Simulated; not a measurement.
**Charge state 0 of Cs_i (4-fold void) in CsBr (Pm-3m)**

Wanted: the geometry of Cs_i (4-fold void) at charge 0 in CsBr (Pm-3m), and the states that it brings. We take a cell of 54 host atoms with 1 Cs put in.

Main program and level: unnamed code; plane-wave PAW DFT, PBEsol; relaxation and single points of a defect supercell.

**1. Set-up**

The cell holds 55 atoms: 28 Cs and 27 Br. Cell: a = 12.728 Å, b = 12.728 Å, c = 12.728 Å, α = 90.0°, β = 90.0°, γ = 90.0°. It derives from CsBr (space group Pm-3m). Nearest the centre at fractional (0.667, 0.167, 0.750): Cs55 at 0.00 Å, Cs47 at 2.37 Å, Br42 at 2.37 Å, Br24 at 2.37 Å, Cs41 at 2.37 Å, Cs43 at 3.82 Å, Br40 at 3.82 Å, Cs37 at 3.82 Å.

The host's dielectric constants go in as inputs: 2.98 for the electrons alone, 12.13 with the ions, from a response run on this crystal (DFPT, PBEsol) at that run's own cell.

The cell's shortest repeat is 12.7 Å.

The total moment is held at 1 μB.

**2. Geometry, PBEsol**

Random displacements of about 0.05 Å break the site symmetry at the start, so that the relaxation can reach a distorted minimum if there is one. Forces are taken at one point at (¼, ¼, ¼). The electron count is odd, so at least one spin is unpaired; this run locks the moment at 1 μB.

q0_M1.relax/input.yaml

```yaml
crystal:
  lattice:
    - [12.72793179, 0.0, 0.0]
    - [0.0, 12.72793179, 0.0]
    - [0.0, 0.0, 12.72793179]
  atoms:
    - { symbol: Cs, position: [0.0, 0.0, 0.0] }
    - { symbol: Br, position: [0.16666667, 0.16666667, 0.16666667] }
    - { symbol: Cs, position: [0.0, 0.0, 0.33333333] }
    - { symbol: Br, position: [0.16666667, 0.16666667, 0.5] }
    - { symbol: Cs, position: [0.0, 0.0, 0.66666667] }
    - { symbol: Br, position: [0.16666667, 0.16666667, 0.83333333] }
    - { symbol: Cs, position: [0.0, 0.33333333, 0.0] }
    - { symbol: Br, position: [0.16666667, 0.5, 0.16666667] }
    - { symbol: Cs, position: [0.0, 0.33333333, 0.33333333] }
    - { symbol: Br, position: [0.16666667, 0.5, 0.5] }
    - { symbol: Cs, position: [0.0, 0.33333333, 0.66666667] }
    - { symbol: Br, position: [0.16666667, 0.5, 0.83333333] }
    - { symbol: Cs, position: [0.0, 0.66666667, 0.0] }
    - { symbol: Br, position: [0.16666667, 0.83333333, 0.16666667] }
    - { symbol: Cs, position: [0.0, 0.66666667, 0.33333333] }
    - { symbol: Br, position: [0.16666667, 0.83333333, 0.5] }
    - { symbol: Cs, position: [0.0, 0.66666667, 0.66666667] }
    - { symbol: Br, position: [0.16666667, 0.83333333, 0.83333333] }
    - { symbol: Cs, position: [0.33333333, 0.0, 0.0] }
    - { symbol: Br, position: [0.5, 0.16666667, 0.16666667] }
    - { symbol: Cs, position: [0.33333333, 0.0, 0.33333333] }
    - { symbol: Br, position: [0.5, 0.16666667, 0.5] }
    - { symbol: Cs, position: [0.33333333, 0.0, 0.66666667] }
    - { symbol: Br, position: [0.5, 0.16666667, 0.83333333] }
    - { symbol: Cs, position: [0.33333333, 0.33333333, 0.0] }
    - { symbol: Br, position: [0.5, 0.5, 0.16666667] }
    - { symbol: Cs, position: [0.33333333, 0.33333333, 0.33333333] }
    - { symbol: Br, position: [0.5, 0.5, 0.5] }
    - { symbol: Cs, position: [0.33333333, 0.33333333, 0.66666667] }
    - { symbol: Br, position: [0.5, 0.5, 0.83333333] }
    - { symbol: Cs, position: [0.33333333, 0.66666667, 0.0] }
    - { symbol: Br, position: [0.5, 0.83333333, 0.16666667] }
    - { symbol: Cs, position: [0.33333333, 0.66666667, 0.33333333] }
    - { symbol: Br, position: [0.5, 0.83333333, 0.5] }
    - { symbol: Cs, position: [0.33333333, 0.66666667, 0.66666667] }
    - { symbol: Br, position: [0.5, 0.83333333, 0.83333333] }
    - { symbol: Cs, position: [0.66666667, 0.0, 0.0] }
    - { symbol: Br, position: [0.83333333, 0.16666667, 0.16666667] }
    - { symbol: Cs, position: [0.66666667, 0.0, 0.33333333] }
    - { symbol: Br, position: [0.83333333, 0.16666667, 0.5] }
    - { symbol: Cs, position: [0.66666667, 0.0, 0.66666667] }
    - { symbol: Br, position: [0.83333333, 0.16666667, 0.83333333] }
    - { symbol: Cs, position: [0.66666667, 0.33333333, 0.0] }
    - { symbol: Br, position: [0.83333333, 0.5, 0.16666667] }
    - { symbol: Cs, position: [0.66666667, 0.33333333, 0.33333333] }
    - { symbol: Br, position: [0.83333333, 0.5, 0.5] }
    - { symbol: Cs, position: [0.66666667, 0.33333333, 0.66666667] }
    - { symbol: Br, position: [0.83333333, 0.5, 0.83333333] }
    - { symbol: Cs, position: [0.66666667, 0.66666667, 0.0] }
    - { symbol: Br, position: [0.83333333, 0.83333333, 0.16666667] }
    - { symbol: Cs, position: [0.66666667, 0.66666667, 0.33333333] }
    - { symbol: Br, position: [0.83333333, 0.83333333, 0.5] }
    - { symbol: Cs, position: [0.66666667, 0.66666667, 0.66666667] }
    - { symbol: Br, position: [0.83333333, 0.83333333, 0.83333333] }
    - { symbol: Cs, position: [0.666667, 0.166667, 0.75] }
  host:
    repeats: [3, 3, 3]
    atoms:
      - { symbol: Cs, position: [0.0, 0.0, 0.0] }
      - { symbol: Br, position: [0.5, 0.5, 0.5] }
basis:
  ecutwfc: 420
  xc_grid: 2
hamiltonian:
  xc: pbesol
  pseudopotentials: { kind: paw, paw: { folder: soft_1 }, xc_functional: pbe }
kpoints:
  mp_grid: { grid: [1, 1, 1], shift: [0.25, 0.25, 0.25] }
magnetization:
  spin_polarized: true
  initial_magnetization: 1
  spin_locking: { lock_magnetization: hard }
scf:
  occupations: { method: fixed }
  max_iter: 100
output:
  forces: true
  charged_corrections:
    epsilon: 2.98
    static_epsilon: 12.13
    defect_position: [0.666667, 0.166667, 0.75]
relax:
  f_tol: 0.02
  max_steps: 80
  random_displacement: { amplitude: 0.05, seed: 4498 }
checkpoint:
  write: "../q0_M1.relax.run"
  compress: false
  write_wavefunctions: true
  write_every: 100000
```

Launch:

```sh
$ dft run input.yaml --threads 4 --pin off --max-ram 15073MiB --backend cpu --events-out ev --progress --plain --runs-dir out
```

Numbers of over 12 decimals in the logs are rounded to 6 here.

The program printed:

```text
[... repeated set-up lines and file paths are left out, and long positions are rounded to six places ...]
Engine: dft, aarch64-unknown-linux-gnu
Pseudopotentials: kind: paw
Pseudopotential: Cs, paw, valence charge 9, recommended cutoff 420 eV (normal), soft_1/Cs.paw
Pseudopotential: Br, paw, valence charge 7, recommended cutoff 420 eV (normal), soft_1/Br.paw
Functional definition: PBEsol
  exchange = pbesol_x
  correlation = pbesol_c
Crystal: 55 atoms, lattice volume = 2061.928 Å³
Basis set: ecut = 420 eV, 40339 PW (Γ), exchange–correlation on 180×180×180 points (8 copies of the dense FFT grid, shifted against one another)
Bands: 276, of which v1, the nominal top of the filled ones, is band 221 counted from 1 (220 counted from 0)
Symmetry: 1 space group operations
k-points: 1
Non-local potential: Cs, projectors of the file, l = 0: 3, l = 1: 2, l = 2: 2, l = 3: 2
Non-local potential: Br, projectors of the file, l = 0: 2, l = 1: 2, l = 2: 2
PAW form: soft (Blöchl's): semilocal exchange-correlation on the pseudo side does not see the compensation charge
PAW frozen core: Cs, regenerated for the run's functional, and the local potential with it (the file was generated under x = pbe(κ = 0.804, μ = 0.219515), c = pbe(β = 0.066725))
PAW frozen core: Br, regenerated for the run's functional, and the local potential with it (the file was generated under x = pbe(κ = 0.804, μ = 0.219515), c = pbe(β = 0.066725))
PAW one-centre angular grid: Cs, 194 points (default); XC on 64 Gauss nodes
PAW one-centre angular grid: Br, 110 points (default); XC on 64 Gauss nodes
Initial density: superposition of atomic densities (chi_scale 0.1, normalization cell, long waves kept (reshape's long-wave potential 0.20 eV rms))
Starting moments: Σ|m| = 1 μB on 55 of 55 sites
Initial wavefunctions: pseudopotential atomic-orbital guess
Functional: x = pbesol(κ = 0.804, μ = 0.123457), c = pbesol(β = 0.046)
SCF iter   1: F=—  HF=-230391.897806 eV  |F-HF|=—  |Δ(HF+E_count)|=         —  Δρ=1.74e-2 (↑1.74e-2 ↓1.65e-2)  dr2=6.82e1  dr2_m=5.14e-2  M=1.000 μB ∫|m|=1.039 μB  β_m=0.30  ethr=3.10e-3  ⟨swp⟩=7.0  Hψ=2242  notcnv=0  defer=106
preconditioner: auto → Resta (q_TF=auto, 2.110 Å⁻¹)  ε∞=3.2  [insulator: Δε(μ)=0.332 eV  Ē_g=10.638 eV  n_scr=340 (ndim 8)  ℏωp=15.9 eV  f_vac=0.001  ε∞_Penn≈3.2]
spin=Collinear: Resta preconditioning applied to the charge; magnetization (m = ρ↑ − ρ↓) channel mixes plain (no charge-response kernel on spin).
SCF iter   2: F=—  HF=-230377.474558 eV  |F-HF|=—  |Δ(HF+E_count)|=    1.44e1  Δρ=9.42e-3 (↑9.42e-3 ↓8.93e-3)  dr2=1.84e1  dr2_m=2.10e-2  M=1.000 μB ∫|m|=1.070 μB  β_m=0.46  ethr=3.10e-3  ⟨swp⟩=4.0  Hψ=1193  notcnv=0  defer=106
SCF iter   3: F=—  HF=-230371.449935 eV  |F-HF|=—  |Δ(HF+E_count)|=    6.02e0  Δρ=2.33e-3 (↑2.33e-3 ↓2.31e-3)  dr2=9.70e-1  dr2_m=1.77e-3  M=1.000 μB ∫|m|=1.050 μB  β_m=0.63  ethr=3.10e-3  ⟨swp⟩=7.0  Hψ=975  notcnv=0  defer=106
SCF iter   4: F=—  HF=-230371.176130 eV  |F-HF|=—  |Δ(HF+E_count)|=   2.74e-1  Δρ=9.81e-4 (↑9.81e-4 ↓8.90e-4)  dr2=1.10e-1  dr2_m=1.12e-3  M=1.000 μB ∫|m|=1.062 μB  β_m=0.75  ethr=2.20e-4  ⟨swp⟩=8.5  Hψ=1018  notcnv=0  defer=107
SCF iter   5: F=—  HF=-230371.179095 eV  |F-HF|=—  |Δ(HF+E_count)|=   2.96e-3  Δρ=2.65e-4 (↑2.65e-4 ↓2.33e-4)  dr2=8.20e-3  dr2_m=1.09e-4  M=1.000 μB ∫|m|=1.072 μB  β_m=0.85  ethr=2.48e-5  ⟨swp⟩=6.5  Hψ=995  notcnv=0  defer=107
SCF iter   6: F=—  HF=-230371.180440 eV  |F-HF|=—  |Δ(HF+E_count)|=   1.35e-3  Δρ=8.67e-5 (↑8.67e-5 ↓5.31e-5)  dr2=6.02e-4  dr2_m=2.35e-5  M=1.000 μB ∫|m|=1.073 μB  β_m=0.93  ethr=1.86e-6  ⟨swp⟩=5.5  Hψ=1239  notcnv=0  defer=108
SCF iter   7: F=—  HF=-230371.180765 eV  |F-HF|=—  |Δ(HF+E_count)|=   3.25e-4  Δρ=4.35e-5 (↑4.35e-5 ↓1.62e-5)  dr2=2.16e-4  dr2_m=7.25e-6  M=1.000 μB ∫|m|=1.074 μB  β_m=0.94  ethr=1.36e-7  ⟨swp⟩=5.0  Hψ=1128  notcnv=0  defer=107
SCF iter   8: F=—  HF=-230371.180779 eV  |F-HF|=—  |Δ(HF+E_count)|=   1.44e-5  Δρ=2.47e-5 (↑2.47e-5 ↓8.84e-6)  dr2=4.90e-5  dr2_m=2.26e-6  M=1.000 μB ∫|m|=1.074 μB  β_m=0.97  ethr=4.90e-8  ⟨swp⟩=4.5  Hψ=980  notcnv=0  defer=107
SCF iter   9: F=—  HF=-230371.180793 eV  |F-HF|=—  |Δ(HF+E_count)|=   1.37e-5  Δρ=1.56e-5 (↑1.56e-5 ↓5.94e-6)  dr2=1.71e-5  dr2_m=9.07e-7  M=1.000 μB ∫|m|=1.074 μB  β_m=0.98  ethr=1.11e-8  ⟨swp⟩=4.5  Hψ=948  notcnv=0  defer=107
SCF iter  10: F=—  HF=-230371.180800 eV  |F-HF|=—  |Δ(HF+E_count)|=   7.39e-6  Δρ=9.13e-6 (↑9.13e-6 ↓2.73e-6)  dr2=7.21e-6  dr2_m=3.19e-7  M=1.000 μB ∫|m|=1.074 μB  β_m=0.99  ethr=2.27e-9  ⟨swp⟩=8.0  Hψ=1835  notcnv=0
SCF iter  11: F=-230371.180801 eV  HF=-230371.180802 eV  |F-HF|=5.45e-7  |Δ(HF+E_count)|=   1.37e-6  Δρ=2.24e-6 (↑2.24e-6 ↓1.94e-6)  dr2=8.26e-7  dr2_m=3.70e-9  M=1.000 μB ∫|m|=1.073 μB  ethr=1.63e-9  ⟨swp⟩=7.0  Hψ=1831  notcnv=0
SCF 1 converged in 11 iterations: F = -230371.180801 eV  dr2 = 8.26e-7
  greatest PAW one-centre occupation: 0.939 electrons in one spin orbital (limit 2), on the Cs atom at site 54 (counted from 0), in its partial waves of l = 0
relax step   1: F+E_penalty+E_count = -230371.18080123 eV  Δ(F+E_penalty+E_count) = +0.000e0 eV  max|allowed force component| = 1.225e1 eV/Å  Δτ_max = 0.0000 Å  (11 SCF iters, dr2 threshold 1.00e-5 eV, accepted)
[... the SCF cycles and remarks between the steps are left out from here to the last step ...]
relax step   2: F+E_penalty+E_count = -230377.07705700 eV  Δ(F+E_penalty+E_count) = -5.896e0 eV  max|allowed force component| = 6.271e0 eV/Å  Δτ_max = 0.1964 Å  (7 SCF iters, dr2 threshold 1.00e-4 eV, accepted)
relax step   3: F+E_penalty+E_count = -230380.74395345 eV  Δ(F+E_penalty+E_count) = -3.667e0 eV  max|allowed force component| = 3.486e0 eV/Å  Δτ_max = 0.1950 Å  (7 SCF iters, dr2 threshold 1.00e-4 eV, accepted)
relax step   4: F+E_penalty+E_count = -230382.66099040 eV  Δ(F+E_penalty+E_count) = -1.917e0 eV  max|allowed force component| = 1.330e0 eV/Å  Δτ_max = 0.1992 Å  (6 SCF iters, dr2 threshold 1.00e-4 eV, accepted)
relax step   5: F+E_penalty+E_count = -230383.50486363 eV  Δ(F+E_penalty+E_count) = -8.439e-1 eV  max|allowed force component| = 5.493e-1 eV/Å  Δτ_max = 0.2000 Å  (5 SCF iters, dr2 threshold 1.00e-4 eV, accepted)
relax step   6: F+E_penalty+E_count = -230383.75477853 eV  Δ(F+E_penalty+E_count) = -2.499e-1 eV  max|allowed force component| = 6.534e-2 eV/Å  Δτ_max = 0.1772 Å  (6 SCF iters, dr2 threshold 4.39e-5 eV, accepted)
relax step   7: F+E_penalty+E_count = -230383.77613065 eV  Δ(F+E_penalty+E_count) = -2.135e-2 eV  max|allowed force component| = 6.345e-2 eV/Å  Δτ_max = 0.2000 Å  (8 SCF iters, accepted)
relax step   8: F+E_penalty+E_count = -230383.77990509 eV  Δ(F+E_penalty+E_count) = -3.774e-3 eV  max|allowed force component| = 2.782e-2 eV/Å  Δτ_max = 0.0688 Å  (7 SCF iters, accepted)
SCF iter   1: F=—  HF=-230383.785025 eV  |F-HF|=—  |Δ(HF+E_count)|=         —  Δρ=1.99e-4 (↑1.99e-4 ↓1.86e-4)  dr2=7.47e-3  dr2_m=2.46e-5  M=1.000 μB ∫|m|=1.061 μB  β_m=0.30  ethr=1.28e-5  ⟨swp⟩=6.0  Hψ=1179  notcnv=0  defer=107
SCF iter   2: F=—  HF=-230383.783773 eV  |F-HF|=—  |Δ(HF+E_count)|=   1.25e-3  Δρ=1.27e-4 (↑1.27e-4 ↓1.18e-4)  dr2=2.93e-3  dr2_m=1.16e-5  M=1.000 μB ∫|m|=1.061 μB  β_m=0.55  ethr=1.69e-6  ⟨swp⟩=2.0  Hψ=676  notcnv=0  defer=107
SCF iter   3: F=—  HF=-230383.783055 eV  |F-HF|=—  |Δ(HF+E_count)|=   7.18e-4  Δρ=2.33e-5 (↑2.33e-5 ↓2.03e-5)  dr2=4.67e-5  dr2_m=1.14e-6  M=1.000 μB ∫|m|=1.061 μB  β_m=0.72  ethr=6.64e-7  ⟨swp⟩=3.0  Hψ=786  notcnv=0  defer=107
SCF iter   4: F=—  HF=-230383.782591 eV  |F-HF|=—  |Δ(HF+E_count)|=   4.65e-4  Δρ=6.70e-6 (↑6.70e-6 ↓5.78e-6)  dr2=7.85e-6  dr2_m=6.33e-8  M=1.000 μB ∫|m|=1.061 μB  β_m=0.77  ethr=1.06e-8  ⟨swp⟩=2.5  Hψ=892  notcnv=0  defer=103
SCF iter   5: F=—  HF=-230383.782592 eV  |F-HF|=—  |Δ(HF+E_count)|=   9.64e-7  Δρ=2.06e-6 (↑2.06e-6 ↓1.77e-6)  dr2=5.95e-7  dr2_m=4.35e-9  M=1.000 μB ∫|m|=1.061 μB  β_m=0.88  ethr=1.78e-9  ⟨swp⟩=2.5  Hψ=817  notcnv=0  defer=103
iter 6 did not close the SCF: its close was put off for a magnetic moment that had not settled (scf_convergence_deferred on its scf_iter line)
SCF iter   6: F=-230383.782592 eV  HF=-230383.782592 eV  |F-HF|=9.08e-9  |Δ(HF+E_count)|=   2.39e-7  Δρ=5.37e-7 (↑5.37e-7 ↓4.55e-7)  dr2=3.69e-8  dr2_m=9.21e-10  M=1.000 μB ∫|m|=1.061 μB  β_m=0.94  ethr=2.27e-11  ⟨swp⟩=5.0  Hψ=1775  notcnv=0
SCF iter   7: F=-230383.782592 eV  HF=-230383.782592 eV  |F-HF|=3.49e-10  |Δ(HF+E_count)|=   2.03e-8  Δρ=1.57e-7 (↑1.57e-7 ↓1.33e-7)  dr2=3.50e-9  dr2_m=3.44e-11  M=1.000 μB ∫|m|=1.061 μB  ethr=8.36e-12  ⟨swp⟩=1.0  Hψ=1451  notcnv=0
SCF 9 converged in 7 iterations: F = -230383.782592 eV  dr2 = 3.50e-9
relax step   9: F+E_penalty+E_count = -230383.78259194 eV  Δ(F+E_penalty+E_count) = -2.687e-3 eV  max|allowed force component| = 9.654e-3 eV/Å  Δτ_max = 0.0282 Å  (7 SCF iters, accepted)
NSCF: frozen V_eff on 1 k-points
the band table was solved once a step of the walk had ended and its energy, with any forces and stress, was formed, with the checks that follow a solve (2832 applications of the Hamiltonian). They found nothing against the state; [...]
SCF converged after 7 iterations
Stability checked in part: among states of this total moment the steps that led to this state did not find it unstable. No probe was made; neither looks for a lower state of another moment (fixed_total_moment; see scf.lower_state_search)
Magnetization: 1.0000 μB (221.0000 up, 220.0000 down)
Absolute magnetization: 1.0632 μB (∫|ρ↑−ρ↓|, with the PAW one-centre terms)
Spin contamination: 0.0014 ħ² per cell (⟨S²⟩ above its minimum at these occupations)
Per-site moments (μB) at R_I (Å): [(0.000732955, 1.366092), (0.000585286, 1.496622), (0.000799128, 1.462597), [... 52 left out ...]
Free energy (F): -230383.782592 eV
Harris-Foulkes:  -230383.782592 eV  (|F-HF|=3.49e-10)
Internal energy: -230383.782592 eV  (E = F + TS)
E sigma→0 (E₀):  -230383.782592 eV
Fermi energy:    8.125628 (↑ 8.125628, ↓ 3.847644) eV
--- Per-component energies (eV) ---
  E_band       = -1408.232193
  E_kinetic    = 7639.353952
  E_local      = -10291.516143  (includes V_loc(G=0)·N_el)
  E_nonlocal   = 2068.831233
  E_hartree    = 3198.391370
  E_xc         = -10287.839490
  E_vxc        = -6845.837888  (∫ρ·V_xc dr)
  E_paw        = -200623.520974  (= ΣΔE_a)
  E_vpaw       = -375.845569  (= ΣTr[D̂ρ^β])
  E_aug_tail   = -0.000130  (compensation charges beyond the density's cutoff)
  E_ewald      = -22094.010315
  E_core_change = 6.527906  (= ΣΔE_core)
  E_smearing   = -0.000000  (= −TS)
  E_closure    = -0.000000  (closes the sum)
  Σ components = -230383.782592   (vs F -230383.782592, Δ=0.00e0)
--- Forces (eV/Å), atoms counted from 1 ---
  atom   1  Cs    -0.00178830     0.00061029     0.00001095
  atom   2  Br    -0.00037505     0.00029409    -0.00089384
  [... 19 atoms left out ...]
  atom  22  Br     0.00086297    -0.00014548     0.00203871
  [... 1 atom left out ...]
  atom  24  Br    -0.00250993     0.00217431     0.00064790
  [... 12 atoms left out ...]
  atom  37  Cs     0.00093897    -0.00078031    -0.00140050
  [... 2 atoms left out ...]
  atom  40  Br    -0.00096136    -0.00042299     0.00260872
  atom  41  Cs    -0.00016259    -0.00336967    -0.00098077
  atom  42  Br     0.00114761    -0.00078910     0.00228848
  atom  43  Cs     0.00076501    -0.00105788    -0.00013501
  [... 3 atoms left out ...]
  atom  47  Cs     0.00034245     0.00324619    -0.00424054
  atom  48  Br    -0.00013821     0.00123859    -0.00061912
  [... 6 atoms left out ...]
  atom  55  Cs     0.00151400     0.00084136     0.00965468
  max |Σ_I F_I| component: 2.04e-5 eV/Å
--- Band table (eV) ---
  k-point 0 ↑: bands = ["-16.5188", "-16.4362", "-16.3082", "-16.2944", [... 268 left out ...] "10.3356", "10.3548", "10.3831", "10.3904"]
  k-point 0 ↓: bands = ["-16.5016", "-16.4164", "-16.2964", "-16.2878", [... 268 left out ...] "10.3666", "10.3727", "10.4004", "10.4193"]
--- Relaxed structure (9 steps of the walk, 9 accepted, 0 SCFs on fresh bases) ---
  F+E_penalty+E_count = -230383.78259194 eV   max|allowed force component| = 9.654e-3 eV/Å
  atoms:
    - { symbol: Cs, position: [0.009045, -0.008815, 0.013720] }
    - { symbol: Br, position: [0.166117, 0.166674, 0.176179] }
    [... 19 atoms left out ...]
    - { symbol: Br, position: [0.506932, 0.166385, 0.514419] }
    [... 1 atom left out ...]
    - { symbol: Br, position: [0.453893, 0.165688, 0.873171] }
    [... 12 atoms left out ...]
    - { symbol: Cs, position: [0.666110, -0.005940, -0.002464] }
    [... 2 atoms left out ...]
    - { symbol: Br, position: [0.825782, 0.166905, 0.514237] }
    - { symbol: Cs, position: [0.665854, -0.053083, 0.614527] }
    - { symbol: Br, position: [0.879143, 0.167592, 0.873338] }
    - { symbol: Cs, position: [0.666151, 0.338688, -0.002122] }
    [... 3 atoms left out ...]
    - { symbol: Cs, position: [0.666090, 0.386330, 0.613369] }
    - { symbol: Br, position: [0.831319, 0.501800, 0.826015] }
    [... 6 atoms left out ...]
    - { symbol: Cs, position: [0.666677, 0.167175, 0.755858] }
```

Run time: 7.1 min. Hardware: 4 threads of Arm Neoverse V2, shared host; peak memory 5.5 GiB; 28 min of CPU time.

Relaxation path:

| step | energy less that of the first step (eV) | largest force component (eV/Å) |
| --- | --- | --- |
| 1 | 0.0000 | 12.2545 |
| 2 | -5.8963 | 6.2712 |
| 3 | -9.5632 | 3.4865 |
| 4 | -11.4802 | 1.3300 |
| 5 | -12.3241 | 0.5493 |
| 6 | -12.5740 | 0.0653 |
| 7 | -12.5953 | 0.0634 |
| 8 | -12.5991 | 0.0278 |
| 9 | -12.6018 | 0.0097 |

The atoms that moved most (Å, from the sites as typed, ahead of the random displacement, the mean shift of all atoms taken out):

```csv
atom,dx,dy,dz,length
Cs47,-0.001,0.675,-0.680,0.958
Cs41,-0.004,-0.675,-0.665,0.948
Br42,0.589,0.012,0.508,0.778
Br24,-0.581,-0.012,0.506,0.770
Br46,0.179,0.164,-0.194,0.311
Br28,-0.179,0.163,-0.194,0.310
Br34,-0.178,-0.162,-0.193,0.308
Br52,0.172,-0.160,-0.192,0.303
```

The largest force component ends at 0.0097 eV/Å, within the tolerance of 0.02 eV/Å. The energy fell by 12.60 eV, counted from the randomly displaced start.

Neighbours of Cs55 at the end:

```
atom  distance (Å)
Br42         3.090
Br24         3.093
Cs47         3.327
Cs41         3.331
Br40         3.682
Br22         3.685
Cs43         3.776
Cs37         3.784
```

(Part 1 of 2 ends here.)

[Logs are printed without paths, hosts, clocks, repeated set-up lines and the standing remarks that a program may print on its own settings, such as how far it seeks lower states.]

[Hosts, paths, dates, database ids (printed as entryN), source tags and the programs' standing remarks are cut or masked in the printed files.]

[A defect's name tells the site on which it was built; relaxed atoms can leave that site.]

[For some hosts the program warned that the k-mesh of the response run may be too coarse for force constants and the static dielectric constant; such warnings are not shown here.]
